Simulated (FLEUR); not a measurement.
# GdP: parallel and opposed starts, part 3 of 3

Aim: find out whether GdP carries moments, and which collinear order costs least.

FLEUR MaX-R8.1; PBE with U = 6 eV on Gd f; all-electron FLAPW, Dirac cores, scalar-relativistic bands.

So far, largest spin moment in the muffin-tin sphere (μB): step 2 (start 1: ferro +) 7.05; step 3 (run 2 (antiferro q=(0,0,1/2) +-)) 7.08; step 4 (start 3: antiferro q=(0,1/2,1/2) +-) 7.07.

### 5. Order 4, typed as no spin polarisation

A spinless run shows what the cell costs with no moments; under a U that can hold a penalty on part-filled orbitals beside the lost exchange.

The k list default-1 (kpts.xml, not shown) is a Γ-centred 10×10×10 mesh.

inp.xml

```
<?xml version="1.0" encoding="UTF-8" standalone="no"?>
<fleurInput fleurInputVersion="0.39">
   <comment>
      GdP
   </comment>
   <calculationSetup>
      <cutoffs Kmax="3.6" Gmax="10.8" GmaxXC="10.8" numbands="0"/>
      <scfLoop itmax="120" minDistance="0.0001" maxIterBroyd="15" imix="Anderson" alpha="0.05" precondParam="0.0" spinf="2.0" sdNocoIR="T"/>
      <coreElectrons ctail="T" frcor="F" kcrel="0" coretail_lmax="0"/>
      <xcFunctional name="pbe" relativisticCorrections="F"/>
      <magnetism jspins="1"/>
      <soc l_soc="F" theta="0.0" phi="0.0" spav="F"/>
      <expertModes spex="0" secvar="F"/>
      <geometryOptimization l_f="F" forcealpha="1.0" forcemix="BFGS" epsdisp="0.00001" epsforce="0.00001"/>
      <ldaU l_linMix="F" mixParam="0.05" spinf="1.0"/>
   </calculationSetup>
   <cell>
      <bzIntegration valenceElectrons="23.0" mode="hist" fermiSmearingEnergy="0.00183747">
         <kPointListSelection listName="default-1"/>
         <xi:include xmlns:xi="http://www.w3.org/2001/XInclude" href="kpts.xml"> </xi:include>
      </bzIntegration>
      <xi:include xmlns:xi="http://www.w3.org/2001/XInclude" href="sym.xml"> </xi:include>
      <bulkLattice scale="1.0">
         <bravaisMatrix>
            <row-1>    0.0000000000000000     5.4233959069468174     5.4233959069468174</row-1>
            <row-2>    5.4233959069468174     0.0000000000000000     5.4233959069468174</row-2>
            <row-3>    5.4233959069468174     5.4233959069468174     0.0000000000000000</row-3>
         </bravaisMatrix>
      </bulkLattice>
   </cell>
   <atomSpecies>
      <species name="Gadolinium (Gd)" element="Gd" atomicNumber="64">
         <mtSphere radius="2.8" gridPoints="925" logIncrement="0.014"/>
         <atomicCutoffs lmax="10" lnonsphr="8"/>
         <electronConfig flipSpins="F">
            <coreConfig>(1s1/2) (2s1/2) (2p1/2) (2p3/2) (3s1/2) (3p1/2) (3p3/2) (4s1/2) (3d3/2) (3d5/2) (4p1/2) (4p3/2) (4d3/2) (4d5/2)</coreConfig>
            <valenceConfig>(5s1/2) (5p1/2) (5p3/2) (6s1/2) (4f5/2) (4f7/2) (5d3/2) (5d5/2)</valenceConfig>
            <stateOccupation state="(4f5/2)" spinUp="1.500000" spinDown="1.500000"/>
            <stateOccupation state="(4f7/2)" spinUp="2.000000" spinDown="2.000000"/>
            <stateOccupation state="(5d3/2)" spinUp="0.200000" spinDown="0.200000"/>
            <stateOccupation state="(5d5/2)" spinUp="0.300000" spinDown="0.300000"/>
         </electronConfig>
         <energyParameters s="6" p="6" d="5" f="4"/>
         <ldaU l="3" U="6.0" J="0.0" l_amf="F"/>
         <lo type="SCLO" l="0" n="5" eDeriv="0"/>
         <lo type="SCLO" l="1" n="5" eDeriv="0"/>
      </species>
      <species name="Phosphorous (P)" element="P" atomicNumber="15">
         <mtSphere radius="2.09" gridPoints="691" logIncrement="0.017"/>
         <atomicCutoffs lmax="8" lnonsphr="6"/>
         <electronConfig flipSpins="F">
            <coreConfig>(1s1/2) (2s1/2) (2p1/2) (2p3/2)</coreConfig>
            <valenceConfig>(3s1/2) (3p1/2) (3p3/2)</valenceConfig>
            <stateOccupation state="(3p1/2)" spinUp="0.500000" spinDown="0.500000"/>
            <stateOccupation state="(3p3/2)" spinUp="1.000000" spinDown="1.000000"/>
         </electronConfig>
         <energyParameters s="3" p="3" d="3" f="4"/>
      </species>
   </atomSpecies>
   <atomGroups>
      <atomGroup species="Gadolinium (Gd)">
         <relPos label="                   1">.0000000000 .0000000000 .0000000000</relPos>
         <force calculate="T" relaxXYZ="TTT"/>
      </atomGroup>
      <atomGroup species="Phosphorous (P)">
         <relPos label="                   2">1.000/2.000 1.000/2.000 1.000/2.000</relPos>
         <force calculate="T" relaxXYZ="TTT"/>
      </atomGroup>
   </atomGroups>
   <output dos="F" band="F" slice="F">
      <bandDOS minEnergy="-.5*Htr" maxEnergy="0.5*Htr" sigma="0.015" storeEVData="T"/>
      <plotting iplot="0" polar="F">
         <plot TwoD="T" vec1="  1.0  0.0  0.0" vec2="  0.0  1.0  0.0" vec3="  0.0  0.0  1.0" zero="  0.0  0.0  0.0" file="plot"/>
      </plotting>
      <moessbauerParams electricFieldGradient="F" isomerShift="F" coreHyperfine="F" valenceHyperfine="F"/>
   </output>
</fleurInput>
```

crystal.txt

```
GdP
&input film=F cartesian=F /
0.00000000000  2.86993751970  2.86993751970
2.86993751970  0.00000000000  2.86993751970
2.86993751970  2.86993751970  0.00000000000
1.8897261246
1.0 1.0 1.0

2
64 0.00000000000  0.00000000000  0.00000000000
15 0.50000000000  0.50000000000  0.50000000000

&kpt div1=10 div2=10 div3=10 gamma=T /
```

Run with:

```console
$ OMP_NUM_THREADS=1 inpgen -f crystal.txt > inpgen.log  # inp.xml is then edited as shown
$ OMP_NUM_THREADS=1 mpirun -n 4 fleur_MPI > fleur.log
```

What it wrote:

```text
[banner, memory and clock lines left out]
Welcome to FLEUR        (www.flapw.de)
      MaX-Release 8.1          (www.max-centre.eu)

 ========== k-point set info ==========
 Selected k-point list: default-1
 k-point list type: mesh
 0 x 0 x 0
 Number of k points: 48

 [... set-up left out ...]
 no density matrix found ... skipping LDA+U
 Reset of history
 Iteration:     1   Distance:      30.16012741 me/bohr^3
 Iteration:     2   Distance:      30.27349733 me/bohr^3
 Iteration:     3   Distance:      32.42741954 me/bohr^3
 Iteration:     4   Distance:      14.65105459 me/bohr^3
[...]
<sumOfEigenvalues value="    -7128.0773759073">
               <coreElectrons value="-7125.7548598284"/>
               <valenceElectrons value="-2.3225160789"/>
            </sumOfEigenvalues>
         [... left out ...]
            <freeEnergy value="-11622.1119766512"/>
            <extrapolationTo0K value="-11622.1055488532"/>
         </totalEnergy>
         [... left out ...]
         <ldaUDensityMatrixConvergence>
            <distance spin="1" distance="0.000003"/>
         </ldaUDensityMatrixConvergence>
         <densityConvergence units="me/bohr^3">
            <chargeDensity spin="1" distance="0.0000479781"/>
         </densityConvergence>
      </iteration>
```

Run time: 24 s. Hardware: 4 MPI ranks of Intel Xeon Platinum 8259CL at 2.50GHz (Skylake/Cascade Lake), shared host; peak memory 0.24 GiB.

This step gave:

```yaml
free_energy: -316253.7780 eV
program_s_band_gap_on_this_mesh_in_a_metal_only_a_level_spacing: 2.03e-4 eV
final_state: non-magnetic (no spin polarisation)
```

It lies 17912 meV a seeded atom over the first start.

### 6. Energies of the orders

Free energies are divided by the number of seeded atoms, so that cells of unlike size compare. Wavevectors q in the names are fractions of the primitive cell's reciprocal vectors.

Orders:

```csv
start,final state,typed order kept,energy over the lowest (meV a seeded atom),largest sphere moment (μB),net moment (μB a primitive cell),mesh matched,CPU time (s)
ferro +,"ferromagnetic, with opposed induced moments",yes,7.284,7.05,7.002,yes,78.21
"antiferro q=(0,0,1/2) +-",antiferromagnetic,yes,0,7.083,0,yes,655.3
"antiferro q=(0,1/2,1/2) +-",antiferromagnetic,yes,4.569,7.065,0,yes,742.9
no spin polarisation,non-magnetic,-,17919,0,0,yes,96.62
```

### 7. What came out

```json
{"lowest state found": "antiferromagnetic (typed antiferro q=(0,0,1/2) +-)", "largest site spin moment": "7.08 μB", "next finished state": "antiferromagnetic, 4.57 meV a seeded atom higher", "spinless run over the lowest (under a U no clean measure of the moments)": "17919 meV a seeded atom"}
```

In words: The lowest state found is antiferromagnetic, reached from the start antiferro q=(0,0,1/2) +-, with moments up to 7.08 μB. The next finished state costs 4.6 meV a seeded atom. Under a U a spinless run can be left with part-filled orbitals, which the U penalises, or fall into a low-spin state, so its energy is no clean measure of what the moments gain. This is the lowest of 4 finished starts, no proof of the ground state. The f shell is half filled, so the spin-only picture is fair.

[Logs and program files are shortened in this print: banners, set-up blocks, solver, clock and traceback lines can be left out without a mark of their own.]

[Logs are printed without paths, hosts, clocks, repeated set-up lines and the standing remarks that a program may print on its own settings, such as how far it seeks lower states.]

[Hosts, paths, dates, database ids (printed as entryN), source tags and the programs' standing remarks are cut or masked in the printed files.]

[Where a cell is said to come from a database of computed structures, the database is the Materials Project.]
